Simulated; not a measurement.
# MgF2 (P4_2/mnm):H_F, thermodynamic levels from a 72-atom cell

Aim: at which Fermi levels does H_F in MgF2 (P4_2/mnm) change its charge? The model is a cell of 72 host atoms with 1 F taken out and 1 H put in.

Program: an electronic-structure code. Level of theory: place-levels on PBEsol runs: charge-transition levels and formation energies with image-charge correction and potential alignment at the atomic sites; PAW set soft_1. Results are calculated unless marked as measured.

Report form: the programs' logs are mostly left out.

## 1. The structure

The cell holds 72 atoms: 24 Mg, 47 F and 1 H. Cell: a = 9.279 Å, b = 9.279 Å, c = 9.191 Å, α = 90.0°, β = 90.0°, γ = 90.0°. It derives from MgF2 (space group P4_2/mnm). Nearest the centre at fractional (0.402, 0.598, 0.500): H28 at 0.00 Å, Mg25 at 1.99 Å, Mg62 at 2.00 Å, Mg68 at 2.00 Å, F48 at 2.58 Å, F29 at 2.82 Å, F15 at 2.82 Å, F35 at 2.82 Å.

Known beforehand: the electronic dielectric constant, (2.03, 2.03, 2.06), and the static one, (5.73, 5.73, 4.84), from a response run on this crystal (DFPT, PBEsol) at that run's own cell.

The cell's shortest repeat is 9.2 Å.

## 2. What was run first

A transition level is the Fermi level at which two charge states cost the same, so each charge needs its own total energy, at its own relaxed structure.

Random displacements of about 0.05 Å break the site symmetry at the start, so that the relaxation can reach a distorted minimum if there is one. Forces are taken at one point at (¼, ¼, ¼). The cell holds 1 electron more than the neutral one, with a uniform background that keeps it neutral on the whole. The electron count is odd, so at least one spin is unpaired; this run locks the moment at 1 μB.

The sampling was tested on the host first: at the k-points planned (1x1x1 shifted 0.25 0.25 0.25) its energy lies 0.000 eV an atom from the dense-mesh value, under the bound of 0.02 eV set for this test; that bounds the host's error, not the defect's.

One state's input; the others differ in charge, spin, start and seed, and in occupations where the table says so.

Contents of qm1_M1.relax/input.yaml:

```yaml
crystal:
  lattice:
    - [9.27873723, 0.0, 0.0]
    - [0.0, 9.27873723, 0.0]
    - [0.0, 0.0, 9.19092355]
  atoms:
    - { symbol: Mg, position: [0.25, 0.25, 0.16666667] }
    - { symbol: Mg, position: [0.0, 0.0, 0.0] }
[... 4 atom lines left out ...]
    - { symbol: Mg, position: [0.25, 0.25, 0.5] }
[... 1 atom line left out ...]
    - { symbol: F, position: [0.34826869, 0.34826869, 0.33333333] }
[... 2 atom lines left out ...]
    - { symbol: F, position: [0.09826869, 0.40173131, 0.5] }
[... 2 atom lines left out ...]
    - { symbol: F, position: [0.34826869, 0.34826869, 0.66666667] }
[... 3 atom lines left out ...]
    - { symbol: Mg, position: [0.25, 0.75, 0.16666667] }
[... 2 atom lines left out ...]
    - { symbol: F, position: [0.40173131, 0.59826869, 0.16666667] }
[... 2 atom lines left out ...]
    - { symbol: Mg, position: [0.25, 0.75, 0.5] }
[... 1 atom line left out ...]
    - { symbol: F, position: [0.34826869, 0.84826869, 0.33333333] }
    - { symbol: H, position: [0.40173131, 0.59826869, 0.5] }
    - { symbol: F, position: [0.15173131, 0.65173131, 0.33333333] }
[... 3 atom lines left out ...]
    - { symbol: F, position: [0.34826869, 0.84826869, 0.66666667] }
    - { symbol: F, position: [0.40173131, 0.59826869, 0.83333333] }
    - { symbol: F, position: [0.15173131, 0.65173131, 0.66666667] }
[... 12 atom lines left out ...]
    - { symbol: F, position: [0.59826869, 0.40173131, 0.5] }
[... 12 atom lines left out ...]
    - { symbol: Mg, position: [0.75, 0.75, 0.5] }
    - { symbol: Mg, position: [0.5, 0.5, 0.33333333] }
[... 2 atom lines left out ...]
    - { symbol: F, position: [0.65173131, 0.65173131, 0.33333333] }
    - { symbol: F, position: [0.59826869, 0.90173131, 0.5] }
[... 1 atom line left out ...]
    - { symbol: Mg, position: [0.5, 0.5, 0.66666667] }
[... 2 atom lines left out ...]
    - { symbol: F, position: [0.65173131, 0.65173131, 0.66666667] }
    - { symbol: F, position: [0.59826869, 0.90173131, 0.83333333] }
  host:
    repeats: [2, 2, 3]
    atoms:
      - { symbol: Mg, position: [0.5, 0.5, 0.5] }
      - { symbol: Mg, position: [0.0, 0.0, 0.0] }
      - { symbol: F, position: [0.69653738, 0.69653738, 0.0] }
      - { symbol: F, position: [0.80346262, 0.19653738, 0.5] }
      - { symbol: F, position: [0.30346262, 0.30346262, 0.0] }
      - { symbol: F, position: [0.19653738, 0.80346262, 0.5] }
total_charge: -1
basis:
  ecutwfc: 420
  xc_grid: 2
hamiltonian:
  xc: pbesol
  pseudopotentials: { kind: paw, paw: { folder: soft_1 }, xc_functional: pbe }
kpoints:
  mp_grid: { grid: [1, 1, 1], shift: [0.25, 0.25, 0.25] }
magnetization:
  spin_polarized: true
  initial_magnetization: 1
  spin_locking: { lock_magnetization: hard }
scf:
  occupations: { method: fixed }
  max_iter: 60
output:
  forces: true
  charged_corrections:
    epsilon: [2.03, 2.03, 2.06]
    static_epsilon: [5.73, 5.73, 4.84]
    defect_position: [0.401731, 0.598269, 0.5]
relax:
  f_tol: 0.02
  max_steps: 80
  random_displacement: { amplitude: 0.05, seed: 6460 }
checkpoint:
  write: "../qm1_M1.relax.run"
  compress: false
  write_wavefunctions: true
  write_every: 100000
```

Launch:

```sh
$ dft run input.yaml --threads 4 --pin off --max-ram 7536MiB --backend cpu --events-out ev --progress --plain --runs-dir out
```

The relaxed structure is kept and the sampling changed to a 2×2×2 shifted mesh.

The run of this state that the levels use, under PBEsol:

Contents of qm1_M1.point/input.yaml:

```yaml
crystal:
  checkpoint: "../qm1_M1.relax.run"
  host: checkpoint
total_charge: -1
basis:
  ecutwfc: 420
  xc_grid: 2
hamiltonian:
  xc: pbesol
  pseudopotentials: { kind: paw, paw: { folder: soft_1 }, xc_functional: pbe }
kpoints:
  mp_grid: { grid: [2, 2, 2], shift: [0.5, 0.5, 0.5] }
magnetization:
  spin_polarized: true
  initial_magnetization: 1
  spin_locking: { lock_magnetization: hard }
scf:
  occupations: { method: fermi_dirac, width: 0.01 }
  max_iter: 60
output:
  forces: true
  eigenvalues: true
  charged_corrections:
    epsilon: [2.03, 2.03, 2.06]
    static_epsilon: [5.73, 5.73, 4.84]
    defect_position: [0.401731, 0.598269, 0.5]
  eigenstates: { localisation: true }
  populations: true
  efg: {}
  band_densities: [{ bands: [v1, v1] }, { bands: [c1, c1] }]
  write_density: true
  write_potential: true
  volumetric_format: npy
  elf: true
checkpoint:
  read: "../qm1_M1.relax.run"
  write: "../qm1_M1.point.run"
  compress: false
  write_wavefunctions: false
  write_every: 100000
```

Relaxations under PBEsol at one point at (¼, ¼, ¼); times on 4 threads of Arm Neoverse N1, shared host:

```
charge  moment (μB)  occupations    outcome  steps  largest displacement against the far atoms (Å)     time
    −1            1        fixed  converged      4                                            0.03  2.9 min
     0            0        fixed  converged      5                                            0.02     98 s
    +1            1        fixed  converged      9                                            0.90    7 min
```

Single points under PBEsol at a 2×2×2 shifted mesh; times on 4 threads of Arm Neoverse N1, shared host:

```
charge  moment (μB)  occupations    outcome     time
    −1            1  fermi-dirac  converged  5.5 min
     0            0  fermi-dirac  converged  2.1 min
    +1            1  fermi-dirac  converged  4.5 min
```

Distances (Å) from H28 to the nearest atoms after relaxation with PBEsol:

```
charge  moment (μB)       1.       2.       3.      4.      5.       6.
    −1            1  Mg 1.97  Mg 1.97  Mg 1.97  F 2.56  F 2.81   F 2.81
     0            0  Mg 1.98  Mg 1.98  Mg 1.98  F 2.56  F 2.81   F 2.81
    +1            1   F 2.28   F 2.28  Mg 2.33  F 2.40  F 2.40  Mg 2.44
```

## 3. Levels against the band edges, PBEsol

A charged cell interacts with its images and the background, and its potential has another zero than the host's. place-levels removes the first by a point-charge model, screened by the static dielectric constant since the ions have relaxed around the charge, and the second by comparing potentials at atoms far from the defect.

The host is a run of the defect-free crystal in the same cutoffs, grids and k-points, so that basis and sampling errors cancel in part in the differences. Its band edges come from a run of the primitive cell that searches the zone for them. The host is run in a cell of 18 atoms on a matching mesh. Chemical potentials are energies per atom of F (F2 molecule) and H (H2 molecule), run with the same functional and cutoff.

Contents of levels.point.yaml:

```yaml
host:
  run: host.point.run
  levels_from: { run: edges.point.run }
states: [qm1_M1.point.run, q0.point.run, qp1_M1.point.run]
geometry_from:
  qm1_M1.point.run: qm1_M1.relax.run
  q0.point.run: q0.relax.run
  qp1_M1.point.run: qp1_M1.relax.run
  host.point.run: host.relax.run
chemical_potentials:
  F:
    energy: -797.650638
    dataset: "<sha256 of the dataset>"
  H:
    energy: -15.609228
    dataset: "<sha256 of the dataset>"
epsilon: [2.03, 2.03, 2.06]
static_epsilon: [5.73, 5.73, 4.84]
vertical:
  - { from: qm1_M1.point.run, to: qm1_M1.point_neutral.run }
  - { from: qp1_M1.point.run, to: qp1_M1.point_neutral.run }
```

Launch:

```sh
$ dft place-levels levels.point.yaml -- --threads 4 --pin off --max-ram 7536MiB
```

Wall time 0.56 s (4 threads of Arm Neoverse N1, shared host).

Under PBEsol the gap is 6.89 eV, (+1/0) 1.39, (0/−1) 6.93 (outside the gap) (with band filling) eV.

Levels between the charges placed, in eV above the valence top:

```
        gap (eV)  (+1/0)  (0/−1)
PBEsol      6.89    1.39    6.93
```

Corrections by state:

```
charge  moment (μB)  image terms and alignment (eV)  band filling (eV)                               ε used  over the lowest of its charge, as the program ranks them, band filling apart (eV)
    +1          1.0                           0.314                  -  principal values (4.84, 5.73, 5.73)                                                                              0.000
     0          0.0                           0.000                  -                                    -                                                                              0.000
    −1          1.0                           0.345             -0.841  principal values (4.84, 5.73, 5.73)                                                                              0.000
```

The charged structures listed were also run neutral, and place-levels reads from each pair, by the potential or the spins, how wide the charge is by which they differ; that can be the carrier of either run.

```
charge  rms radius (Å)  spread where it is widest against the cell (Å)  wide from (Å)  reading
    +1             1.4                                            0.83           1.61   narrow
    −1             5.9                                            3.41           1.59     wide
```

The neutral runs of these pairs need not share the spin of the lowest neutral state, and very wide values only mean spread over the cell.

From the program's caveats on the states, each cut to its opening words:

- charge +1 (1 μB): its displacements don't fall off away from the defect: farther atoms stand 0.043 Å off the host's places
- charge +1 (1 μB): flagged: stability check not made
- charge −1 (1 μB): it parts from the run at its places by a charge that spreads by about 3.4 Å along one vector (1.6 Å or more is wide), by its potential at epsilon [2.03, 2.03, [...]
- charge −1 (1 μB): a band-filling correction moves a carrier to the host's band edge, which changes its energy by -0.841 eV
- charge −1 (1 μB): its alignment with the host at atomic sites is doubtful: the mean over the far sites moves by -0.0749 eV from their farther parts to their nearer, more than [...]

The host's formation energy from the elements is -3.531 eV per atom; it sets how far the chemical potentials can move.

Limit set by the element alone; other compounds of these elements are not counted. Chemical potentials from the elements' reference states: F 0.00 eV, Mg -10.59 eV, H 0.00 eV. Formation energies (F-rich), with the Fermi level at the valence top and at the conduction bottom (gap 6.89 eV):

```
charge  at valence top (eV)  at conduction bottom (eV)  correction included (eV)
    +1                 3.69                      10.57                      0.31
     0                 5.08                       5.08                      0.00
    −1                12.01                       5.12                     -0.50
```

| Fermi level (eV) | lowest formation energy (eV) |
| --- | --- |
| 0.00 | 3.69 |
| 0.63 | 4.31 |
| 1.25 | 4.94 |
| 1.88 | 5.08 |
| 2.50 | 5.08 |
| 3.13 | 5.08 |
| 3.76 | 5.08 |
| 4.38 | 5.08 |
| 5.01 | 5.08 |
| 5.64 | 5.08 |
| 6.26 | 5.08 |
| 6.89 | 5.08 |

Limit set by the element alone; other compounds of these elements are not counted. Chemical potentials from the elements' reference states: Mg 0.00 eV, F -5.30 eV, H 0.00 eV. Formation energies (Mg-rich), with the Fermi level at the valence top and at the conduction bottom (gap 6.89 eV):

```
charge  at valence top (eV)  at conduction bottom (eV)  correction included (eV)
    +1                -1.61                       5.28                      0.31
     0                -0.22                      -0.22                      0.00
    −1                 6.71                      -0.17                     -0.50
```

```
Fermi level (eV)  lowest formation energy (eV)
            0.00                         -1.61
            0.63                         -0.98
            1.25                         -0.36
            1.88                         -0.22
            2.50                         -0.22
            3.13                         -0.22
            3.76                         -0.22
            4.38                         -0.22
            5.01                         -0.22
            5.64                         -0.22
            6.26                         -0.22
            6.89                         -0.22
```

## 4. The same at the relaxations' own k-points

The relaxations' own energies give the levels at their sampling, for comparison.

Contents of levels.relax_mesh.yaml:

```yaml
host:
  run: host.relax.run
  levels_from: { run: edges.relax.run }
states: [qm1_M1.relax.run, q0.relax.run, qp1_M1.relax.run]
chemical_potentials:
  F:
    energy: -797.650638
    dataset: "<sha256 of the dataset>"
  H:
    energy: -15.609228
    dataset: "<sha256 of the dataset>"
```

Launch:

```sh
$ dft place-levels levels.relax_mesh.yaml -- --threads 4 --pin off --max-ram 7536MiB
```

It took 0.2 s on 4 threads.

Levels between neighbouring charges, in eV above the valence top:

```
                        gap (eV)  (+1/0)  (0/−1)
one point at (¼, ¼, ¼)      6.89    1.39    6.93
  a 2×2×2 shifted mesh      6.89    1.39    6.93
```

Going from one point at (¼, ¼, ¼) to a 2×2×2 shifted mesh moves the levels that carry no band-filling term by up to 0.00 eV and formation energies against the elements by up to 0.00 eV; band-filling terms, which differ between samplings, are in these energies.

## 5. Placing the levels, r2SCAN

r2SCAN on the same structure is run to see how far the result rests on the functional, though not on the errors that semilocal functionals share; the sampling changes too, to one point at (¼, ¼, ¼), so differences hold both changes.

qm1_M1.r2scan/input.yaml, as its differences from qm1_M1.point/input.yaml of step 2:

```diff
@@ -5,9 +5,9 @@
 basis:
-  ecutwfc: 420
+  ecutwfc: 500
   xc_grid: 2
 hamiltonian:
-  xc: pbesol
-  pseudopotentials: { kind: paw, paw: { folder: soft_1 }, xc_functional: pbe }
+  xc: r2scan
+  pseudopotentials: { kind: paw, paw: { folder: soft_1 } }
 kpoints:
-  mp_grid: { grid: [2, 2, 2], shift: [0.5, 0.5, 0.5] }
+  mp_grid: { grid: [1, 1, 1], shift: [0.25, 0.25, 0.25] }
 magnetization:
@@ -35,4 +35,3 @@
 checkpoint:
-  read: "../qm1_M1.relax.run"
-  write: "../qm1_M1.point.run"
+  write: "../qm1_M1.r2scan.run"
   compress: false
```

Run time: 3.6 min. Hardware: 4 threads; peak memory 3.7 GiB; 14 min of CPU time.

Contents of levels.r2scan.yaml:

```yaml
host:
  run: host.r2scan.run
states: [qm1_M1.r2scan.run, q0.r2scan.run, qp1_M1.r2scan.run]
geometry_from:
  qm1_M1.r2scan.run: qm1_M1.relax.run
  q0.r2scan.run: q0.relax.run
  qp1_M1.r2scan.run: qp1_M1.relax.run
  host.r2scan.run: host.relax.run
chemical_potentials:
  F:
    energy: -806.862156
    dataset: "<sha256 of the dataset>"
  H:
    energy: -15.945394
    dataset: "<sha256 of the dataset>"
```

Launch:

```sh
$ dft place-levels levels.r2scan.yaml -- --threads 4 --pin off --max-ram 7536MiB
```

It took 0.32 s on 4 threads.

Under r2SCAN the gap is 7.98 eV, (+1/0) 1.76, (0/−1) 8.03 (outside the gap) (with band filling) eV.

## 6. Side by side

Levels between neighbouring charges, in eV above each run's own valence top:

```
                                        gap (eV)  (+1/0)  (0/−1)  CPU time a state at this stage (restarts are quicker than cold starts)
            PBEsol, 2×2×2 shifted mesh      6.89    1.39    6.93                                                                  16 min
r2SCAN on PBEsol structures, (¼, ¼, ¼)      7.98    1.76    8.03                                                                  11 min
```

## 7. What came out

```json
{"gap of the host": "6.89 eV (PBEsol)", "level (plus 1/0)": "1.39 eV above the valence top", "level (0/minus 1)": "6.93 eV above the valence top, past the conduction bottom (7.78 eV above the valence top without the band-filling term)", "lowest of the charges placed, just above the valence top (0.02 eV)": "+1", "lowest of the charges placed, just below the conduction bottom (0.02 eV)": "0", "lowest formation energy at mid-gap of the charges run, F-rich": "5.08 eV", "lowest formation energy at mid-gap of the charges run, Mg-rich": "-0.22 eV"}
```

**Reading.** Of the charges placed (−1, 0 and +1), the lowest changes at 1.39 eV (+1/0) above the valence top, in a gap of 6.89 eV. Charges above +1 were not placed, so these runs say nothing of levels that involve them. States placed: +1 at 1 μB; 0 at 0 μB; −1 at 1 μB. Other spin states or structures, where not listed, weren't placed. The program finds carriers beyond a band edge of the host and adds a band-filling term at charge −1 (-0.84 eV); steps to such a charge show no bound level, and a defect level inside a band would be read the same way. At charge +1 the atom put in ends up to 0.9 Å from its starting place, so the name tells the start alone and the levels can join different sites. H is taken at its element; compounds, which aren't counted here, bound the chemical potentials and would shift these formation energies. The lowest formation energy (Mg-rich) is negative across the gap, so the defect would form by itself: these chemical potentials lie beyond what competing compounds allow, or the host is unstable against it. Going from one point at (¼, ¼, ¼) to a 2×2×2 shifted mesh moves the levels that carry no band-filling term by up to 0.00 eV and formation energies against the elements by up to 0.00 eV; band-filling terms, which differ between samplings, are in these energies. The program doubts the alignment of potentials for at least one state, a sign that the cell is small. Limits: PBEsol makes the gap too small and tends to spread out bound carriers; where a gas molecule sets a chemical potential or the host's formation energy, its binding is uncorrected.

[Logs are printed without paths, hosts, clocks, repeated set-up lines and the standing remarks that a program may print on its own settings, such as how far it seeks lower states.]

[Hosts, paths, dates, database ids (printed as entryN), source tags and the programs' standing remarks are cut or masked in the printed files.]

[Where a table of states has a column of steps, it counts the stored structures, which are thinned; the runs took as many ionic steps or more.]

[A defect's name tells the site on which it was built; relaxed atoms can leave that site.]

[For some hosts the program warned that the k-mesh of the response run may be too coarse for force constants and the static dielectric constant; such warnings are not shown here.]
